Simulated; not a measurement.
# LiF (Fm-3m):Mg_Li, thermodynamic levels from a 54-atom cell

Wanted: the transition levels of a substitutional impurity in LiF (Fm-3m), from a cell of 54 host atoms with 1 Li taken out and 1 Mg put in.

Program: an electronic-structure code. Level of theory: place-levels on PBEsol runs: charge-transition levels and formation energies with image-charge correction and potential alignment at the atomic sites; PAW set soft_1. Results are calculated unless marked as measured.

## 1. The starting structure

The cell holds 54 atoms: 26 Li, 27 F and 1 Mg. Cell: a = 8.499 Å, b = 8.499 Å, c = 8.499 Å, α = 60.0°, β = 60.0°, γ = 60.0°. It derives from LiF (space group Fm-3m). Nearest the centre at fractional (0.667, 0.667, 0.333): Mg51 at 0.00 Å, F28 at 2.00 Å, F34 at 2.00 Å, F32 at 2.00 Å, F44 at 2.00 Å, F46 at 2.00 Å, F50 at 2.00 Å, Li13 at 2.83 Å.

The host's dielectric constants go in as inputs: 2.09 for the electrons alone, 9.46 with the ions, from a response run on this crystal (DFPT, PBEsol) at that run's own cell.

The cell's shortest repeat is 8.5 Å.

## 2. The runs of each charge state

A transition level is the Fermi level at which two charge states cost the same, so each charge needs its own total energy, at its own relaxed structure.

Random displacements of about 0.05 Å break the site symmetry at the start, so that the relaxation can reach a distorted minimum if there is one. Forces are taken at one point at (¼, ¼, ¼). The cell holds 1 electron more than the neutral one, with a uniform background that keeps it neutral on the whole.

The sampling was tested on the host first: at the k-points planned (1x1x1 shifted 0.25 0.25 0.25) its energy lies 0.006 eV an atom from the dense-mesh value, under the bound of 0.02 eV set for this test; that bounds the host's error, not the defect's.

One of the inputs; charge, spin and start change from state to state.

File qm1.relax/input.yaml:

```yaml
crystal:
  lattice:
    - [0.0, 6.00988155, 6.00988155]
    - [6.00988155, 0.0, 6.00988155]
    - [6.00988155, 6.00988155, 0.0]
  atoms:
    - { symbol: Li, position: [0.0, 0.0, 0.0] }
    - { symbol: F, position: [0.16666667, 0.16666667, 0.16666667] }
[... 6 atom lines left out ...]
    - { symbol: Li, position: [0.0, 0.33333333, 0.33333333] }
[... 3 atom lines left out ...]
    - { symbol: Li, position: [0.0, 0.66666667, 0.0] }
[... 1 atom line left out ...]
    - { symbol: Li, position: [0.0, 0.66666667, 0.33333333] }
[... 5 atom lines left out ...]
    - { symbol: Li, position: [0.33333333, 0.0, 0.33333333] }
[... 6 atom lines left out ...]
    - { symbol: F, position: [0.5, 0.5, 0.5] }
[... 3 atom lines left out ...]
    - { symbol: F, position: [0.5, 0.83333333, 0.16666667] }
    - { symbol: Li, position: [0.33333333, 0.66666667, 0.33333333] }
    - { symbol: F, position: [0.5, 0.83333333, 0.5] }
    - { symbol: Li, position: [0.33333333, 0.66666667, 0.66666667] }
[... 1 atom line left out ...]
    - { symbol: Li, position: [0.66666667, 0.0, 0.0] }
[... 1 atom line left out ...]
    - { symbol: Li, position: [0.66666667, 0.0, 0.33333333] }
    - { symbol: F, position: [0.83333333, 0.16666667, 0.5] }
[... 3 atom lines left out ...]
    - { symbol: F, position: [0.83333333, 0.5, 0.16666667] }
    - { symbol: Li, position: [0.66666667, 0.33333333, 0.33333333] }
    - { symbol: F, position: [0.83333333, 0.5, 0.5] }
    - { symbol: Li, position: [0.66666667, 0.33333333, 0.66666667] }
[... 1 atom line left out ...]
    - { symbol: Li, position: [0.66666667, 0.66666667, 0.0] }
    - { symbol: F, position: [0.83333333, 0.83333333, 0.16666667] }
    - { symbol: Mg, position: [0.66666667, 0.66666667, 0.33333333] }
[... 1 atom line left out ...]
    - { symbol: Li, position: [0.66666667, 0.66666667, 0.66666667] }
    - { symbol: F, position: [0.83333333, 0.83333333, 0.83333333] }
  host:
    repeats: [3, 3, 3]
    atoms:
      - { symbol: Li, position: [0.0, 0.0, 0.0] }
      - { symbol: F, position: [0.5, 0.5, 0.5] }
total_charge: -1
basis:
  ecutwfc: 420
  xc_grid: 2
hamiltonian:
  xc: pbesol
  pseudopotentials: { kind: paw, paw: { folder: soft_1 }, xc_functional: pbe }
kpoints:
  mp_grid: { grid: [1, 1, 1], shift: [0.25, 0.25, 0.25] }
scf:
  occupations: { method: fixed }
  max_iter: 80
output:
  forces: true
  charged_corrections:
    epsilon: 2.09
    static_epsilon: 9.46
    defect_position: [0.666667, 0.666667, 0.333333]
relax:
  f_tol: 0.02
  max_steps: 80
  random_displacement: { amplitude: 0.05, seed: 6235 }
checkpoint:
  write: "../qm1.relax.run"
  compress: false
  write_wavefunctions: true
  write_every: 100000
```

Run with:

```
$ dft run input.yaml --threads 4 --pin off --max-ram 7536MiB --backend cpu --events-out ev --progress --plain --runs-dir out
```

Defect states can disperse in a cell of this size, so the energy is taken again at a 2×2×2 shifted mesh, on the relaxed structure.

The run of this state that the levels use, under PBEsol:

File qm1.point/input.yaml:

```yaml
crystal:
  checkpoint: "../qm1.relax.run"
  host: checkpoint
total_charge: -1
basis:
  ecutwfc: 420
  xc_grid: 2
hamiltonian:
  xc: pbesol
  pseudopotentials: { kind: paw, paw: { folder: soft_1 }, xc_functional: pbe }
kpoints:
  mp_grid: { grid: [2, 2, 2], shift: [0.5, 0.5, 0.5] }
scf:
  occupations: { method: fermi_dirac, width: 0.01 }
  max_iter: 80
output:
  forces: true
  eigenvalues: true
  charged_corrections:
    epsilon: 2.09
    static_epsilon: 9.46
    defect_position: [0.666667, 0.666667, 0.333333]
  eigenstates: { localisation: true }
  populations: true
  band_densities: [{ bands: [v1, v1] }, { bands: [c1, c1] }]
  write_density: true
  write_potential: true
  volumetric_format: npy
checkpoint:
  read: "../qm1.relax.run"
  write: "../qm1.point.run"
  compress: false
  write_wavefunctions: false
  write_every: 100000
```

Relaxations under PBEsol at one point at (¼, ¼, ¼); times on 4 threads of Arm Neoverse V1, shared host:

```
charge  moment (μB)  occupations    outcome  steps  largest displacement against the far atoms (Å)  time
    −1            0        fixed  converged      6                                            0.27  22 s
     0            1        fixed  converged      4                                            0.07  30 s
    +1            0        fixed  converged      4                                            0.08  15 s
```

Single points under PBEsol at a 2×2×2 shifted mesh; times on 4 threads of Arm Neoverse V1, shared host:

| charge | moment (μB) | occupations | outcome | time |
| --- | --- | --- | --- | --- |
| −1 | 0 | fermi-dirac | converged | 29 s |
| 0 | 1 | fermi-dirac | converged | 69 s |
| +1 | 0 | fermi-dirac | converged | 30 s |

Distances (Å) from Mg51 to the nearest atoms after relaxation with PBEsol:

| charge | moment (μB) | 1. | 2. | 3. | 4. | 5. | 6. |
| --- | --- | --- | --- | --- | --- | --- | --- |
| −1 | 0 | F 2.27 | F 2.27 | F 2.27 | F 2.28 | F 2.28 | F 2.28 |
| 0 | 1 | F 2.06 | F 2.06 | F 2.06 | F 2.06 | F 2.06 | F 2.06 |
| +1 | 0 | F 1.97 | F 1.97 | F 1.97 | F 1.97 | F 1.97 | F 1.97 |

## 3. Placing the levels, PBEsol

A charged cell interacts with its images and the background, and its potential has another zero than the host's. place-levels removes the first by a point-charge model, screened by the static dielectric constant since the ions have relaxed around the charge, and the second by comparing potentials at atoms far from the defect.

The host is a run of the defect-free crystal in the same cutoffs, grids and k-points, so that basis and sampling errors cancel in part in the differences. The host is run in a cell of 2 atoms on a matching mesh. Its band edges are searched through the zone by a band path, so the gap is smaller than, or equal to, that on the mesh. Chemical potentials are energies per atom of Li (bcc) and Mg (hcp), run with the same functional and cutoff.

File levels.point.yaml:

```yaml
host:
  run: host.point.run
states: [qm1.point.run, q0_M1.point.run, qp1.point.run]
geometry_from:
  qm1.point.run: qm1.relax.run
  q0_M1.point.run: q0_M1.relax.run
  qp1.point.run: qp1.relax.run
chemical_potentials:
  Li:
    energy: -202.997011
    dataset: <sha256 of the dataset>
  Mg:
    energy: -1912.054729
    dataset: "<sha256 of the dataset>"
epsilon: 2.09
static_epsilon: 9.46
vertical:
  - { from: qm1.point.run, to: qm1.point_neutral.run }
  - { from: qp1.point.run, to: qp1.point_neutral.run }
```

Run with:

```
$ dft place-levels levels.point.yaml -- --threads 4 --pin off --max-ram 7536MiB
```

Numbers of over 12 decimals in the logs are rounded to 6 here.

What it wrote:

```text
[... repeated set-up lines and file paths are left out, and long positions are rounded to six places ...]
(+1/0) 8.758 eV above the valence edge, 0.299 eV under the conduction edge; not on the lower envelope
(0/-1) 8.543 eV above the valence edge, 0.514 eV under the conduction edge; not on the lower envelope
(+1/-1) 8.651 eV above the valence edge, 0.407 eV under the conduction edge: charges between them are lowest nowhere
formation energy of charge +1: -4.589 eV with the Fermi level at the valence edge
formation energy of charge 0: +4.169 eV with the Fermi level at the valence edge
formation energy of charge -1: +12.712 eV with the Fermi level at the valence edge
vertical -1 to 0: no energy, since no alignment is typed
  the change from vertical[0].from (qm1.point.run) to vertical[0].to (qm1.point_neutral.run): by its potential at epsilon 2.09 it stands at 0.666 0.667 0.334, with an rms radius of about 2.0 Å (1.2 1.2 1.2 Å across the planes of the cell's vectors); [...]
vertical +1 to 0: no energy, since no alignment is typed
  the change from vertical[1].from (qp1.point.run) to vertical[1].to (qp1.point_neutral.run): by its potential at epsilon 2.09 it stands at 0.666 0.667 0.334, with an rms radius of about 3.2 Å (1.8 1.8 1.8 Å across the planes of the cell's vectors); [...]
  edges by pbesol, gap 9.057 eV; the host is sampled to repeats of 17.00 Å
  the defect's cells are sampled to repeats of 17.00 Å, like sampling
  charge +1: -28891.7978 eV with its correction of +0.534 eV, at epsilon 9.46, aligned at sites: +0.2433 eV, mean over 21 atomic sites at or beyond 4.25 Å from the defect at [0.6667, 0.6667, 0.3333], with -0.000000 for the charge's moments and without [...]
  charge 0: +0.000 eV for its dipole among its images, +0.000 omitted
  charge -1: -28872.5028 eV with its correction of +0.074 eV, at epsilon 9.46, aligned at sites: +0.2166 eV, mean over 21 atomic sites at or beyond 4.25 Å from the defect at [0.6667, 0.6667, 0.3333], with +0.000000 for the charge's moments and without [...]
  of states[2] (qp1.point.run): it parts from the run at its places by a charge that spreads by about 1.8 Å along one vector (1.2 Å or more is wide), by its potential at epsilon 2.09, taken for that of held ions (one typed too small widens it), where the cell [...]
  of states[1] (q0_M1.point.run): its alignment with the host at atomic sites is doubtful: the cell is too small to show whether the defect's potential has decayed: take a larger one; [...]
  of states[0] (qm1.point.run): its alignment with the host at atomic sites is doubtful: the cell is too small to show whether the defect's potential has decayed: take a larger one
  of vertical[1].from (qp1.point.run): it parts from the run at its places by a charge that spreads by about 1.8 Å along one vector (1.2 Å or more is wide), by its potential at epsilon 2.09, taken for that of held ions (one typed too small widens it), where [...]
  of vertical[1].to (qp1.point_neutral.run): its moments are held at its close (magnetization.spin_locking), by a field of 0.163 eV a Bohr magneton, and its energy and levels are of the state that this holds: a run that lets them go can end lower
```

The job ended after 0.32 s (4 threads of Arm Neoverse V1, shared host).

Levels between the charges placed, in eV above the valence top:

|  | gap (eV) | (+1/0) | (0/−1) |
| --- | --- | --- | --- |
| PBEsol | 9.06 | 8.76 | 8.54 |

Corrections by state:

| charge | moment (μB) | image terms and alignment (eV) | band filling (eV) | ε used | over the lowest of its charge, as the program ranks them, band filling apart (eV) |
| --- | --- | --- | --- | --- | --- |
| +1 | 0.0 | 0.534 | - | 9.46 | 0.000 |
| 0 | 1.0 | 0.000 | - | - | 0.000 |
| −1 | 0.0 | 0.074 | - | 9.46 | 0.000 |

The charged structures listed were also run neutral, and place-levels reads from each pair, by the potential or the spins, how wide the charge is by which they differ; that can be the carrier of either run.

```
charge  rms radius (Å)  spread where it is widest against the cell (Å)  wide from (Å)  reading
    +1             3.2                                            1.82           1.20     wide
    −1             2.0                                            1.15           1.20   narrow
```

The neutral runs of these pairs need not share the spin of the lowest neutral state, and very wide values only mean spread over the cell.

From the program's caveats on the states, each cut to its opening words:

- charge +1: it parts from the run at its places by a charge that spreads by about 1.8 Å along one vector (1.2 Å or more is wide), by its potential at epsilon 2.09, taken [...]
- charge +1, 0 (1 μB), −1: its alignment with the host at atomic sites is doubtful: the cell is too small to show whether the defect's potential has decayed: take a larger one
- charge 0 (1 μB): its moments are held at its close (magnetization.spin_locking), by a field of 0.014 eV a Bohr magneton, and its energy and levels are of the state that this [...]

The host's formation energy from the elements is -2.957 eV per atom; it sets how far the chemical potentials can move.

Limit set by the element alone; other compounds of these elements are not counted. Chemical potentials from the elements' reference states: F 0.00 eV, Li -5.91 eV, Mg 0.00 eV. Formation energy by charge state (F-rich; gap 9.06 eV):

```
charge  at valence top (eV)  at conduction bottom (eV)  correction included (eV)
    +1               -10.50                      -1.45                      0.53
     0                -1.74                      -1.74                      0.00
    −1                 6.80                      -2.26                      0.07
```

| Fermi level (eV) | lowest formation energy (eV) |
| --- | --- |
| 0.00 | -10.50 |
| 0.82 | -9.68 |
| 1.65 | -8.86 |
| 2.47 | -8.03 |
| 3.29 | -7.21 |
| 4.11 | -6.39 |
| 4.94 | -5.56 |
| 5.77 | -4.74 |
| 6.59 | -3.91 |
| 7.41 | -3.09 |
| 8.23 | -2.27 |
| 9.06 | -2.26 |

Limit set by the element alone; other compounds of these elements are not counted. Chemical potentials from the elements' reference states: Li 0.00 eV, F -5.91 eV, Mg 0.00 eV. Formation energies (Li-rich), with the Fermi level at the valence top and at the conduction bottom (gap 9.06 eV):

```csv
charge,at valence top (eV),at conduction bottom (eV),correction included (eV)
+1,-4.59,4.47,0.53
0,4.17,4.17,0.00
−1,12.71,3.65,0.07
```

| Fermi level (eV) | lowest formation energy (eV) |
| --- | --- |
| 0.00 | -4.59 |
| 0.82 | -3.77 |
| 1.65 | -2.94 |
| 2.47 | -2.12 |
| 3.29 | -1.30 |
| 4.11 | -0.48 |
| 4.94 | 0.35 |
| 5.77 | 1.18 |
| 6.59 | 2.00 |
| 7.41 | 2.82 |
| 8.23 | 3.65 |
| 9.06 | 3.65 |

## 4. Effect of the sampling

The relaxations' own energies give the levels at their sampling, for comparison.

File levels.relax_mesh.yaml:

```yaml
host:
  run: host.relax.run
states: [qm1.relax.run, q0_M1.relax.run, qp1.relax.run]
chemical_potentials:
  Li:
    energy: -202.997011
    dataset: <sha256 of the dataset>
  Mg:
    energy: -1912.054729
    dataset: "<sha256 of the dataset>"
```

Run with:

```
$ dft place-levels levels.relax_mesh.yaml -- --threads 4 --pin off --max-ram 7536MiB
```

What it wrote:

```text
(+1/0) 8.525 eV above the valence edge, 0.524 eV under the conduction edge
(0/-1) 8.534 eV above the valence edge, 0.515 eV under the conduction edge
formation energy of charge +1: -4.577 eV with the Fermi level at the valence edge
formation energy of charge 0: +3.947 eV with the Fermi level at the valence edge
formation energy of charge -1: +12.481 eV with the Fermi level at the valence edge
  edges by pbesol, gap 9.049 eV; the host is sampled to repeats of 8.50 Å
[... the lines on each state left out ...]
```

The job ended after 0.11 s (4 threads).

Levels between neighbouring charges, in eV above the valence top:

```csv
,gap (eV),(+1/0),(0/−1)
"one point at (¼, ¼, ¼)",9.05,8.52,8.53
a 2×2×2 shifted mesh,9.06,8.76,8.54
```

Going from one point at (¼, ¼, ¼) to a 2×2×2 shifted mesh moves the levels that carry no band-filling term by up to 0.23 eV and formation energies against the elements by up to 0.23 eV.

## 5. Outcome

| Property | Result |
| --- | --- |
| gap of the host | 9.06 eV (PBEsol) |
| level (plus 1/0) | 8.76 eV above the valence top, not a change between lowest states |
| level (0/minus 1) | 8.54 eV above the valence top, not a change between lowest states |
| level (plus 1/minus 1) | 8.65 eV above the valence top |
| lowest of the charges placed, just above the valence top (0.02 eV) | +1 |
| lowest of the charges placed, just below the conduction bottom (0.02 eV) | −1 |
| lowest formation energy at mid-gap of the charges run, F-rich | -5.97 eV |
| lowest formation energy at mid-gap of the charges run, Li-rich | -0.06 eV |

What this shows: Of the charges placed (−1, 0 and +1), the lowest changes at 8.65 eV (+1/−1) above the valence top, in a gap of 9.06 eV. (+1/−1) passes over charge 0, which lies 0.11 eV above the two there; a lower structure or spin state of it, if missed, would change that. Charges above +1 and below −1 were not placed, so these runs say nothing of levels that involve them. States placed: +1 at 0 μB; 0 at 1 μB; −1 at 0 μB. Other spin states or structures, where not listed, weren't placed. Mg is taken at its element; compounds, which aren't counted here, bound the chemical potentials and would shift these formation energies. The lowest formation energy (F-rich) is negative across the gap, so the defect would form by itself: these chemical potentials lie beyond what competing compounds allow, or the host is unstable against it. Going from one point at (¼, ¼, ¼) to a 2×2×2 shifted mesh moves the levels that carry no band-filling term by up to 0.23 eV and formation energies against the elements by up to 0.23 eV. The program doubts the alignment of potentials for at least one state, a sign that the cell is small. Limits: the images are only 8.5 Å apart; PBEsol makes the gap too small and tends to spread out bound carriers; where a gas molecule sets a chemical potential or the host's formation energy, its binding is uncorrected; force components of up to 0.22 eV/Å remain in a run at the final settings.

[Logs are printed without paths, hosts, clocks, repeated set-up lines and the standing remarks that a program may print on its own settings, such as how far it seeks lower states.]

[Hosts, paths, dates, database ids (printed as entryN), source tags and the programs' standing remarks are cut or masked in the printed files.]

[Where a table of states has a column of steps, it counts the stored structures, which are thinned; the runs took as many ionic steps or more.]

[A defect's name tells the site on which it was built; relaxed atoms can leave that site.]

[For some hosts the program warned that the k-mesh of the response run may be too coarse for force constants and the static dielectric constant; such warnings are not shown here.]
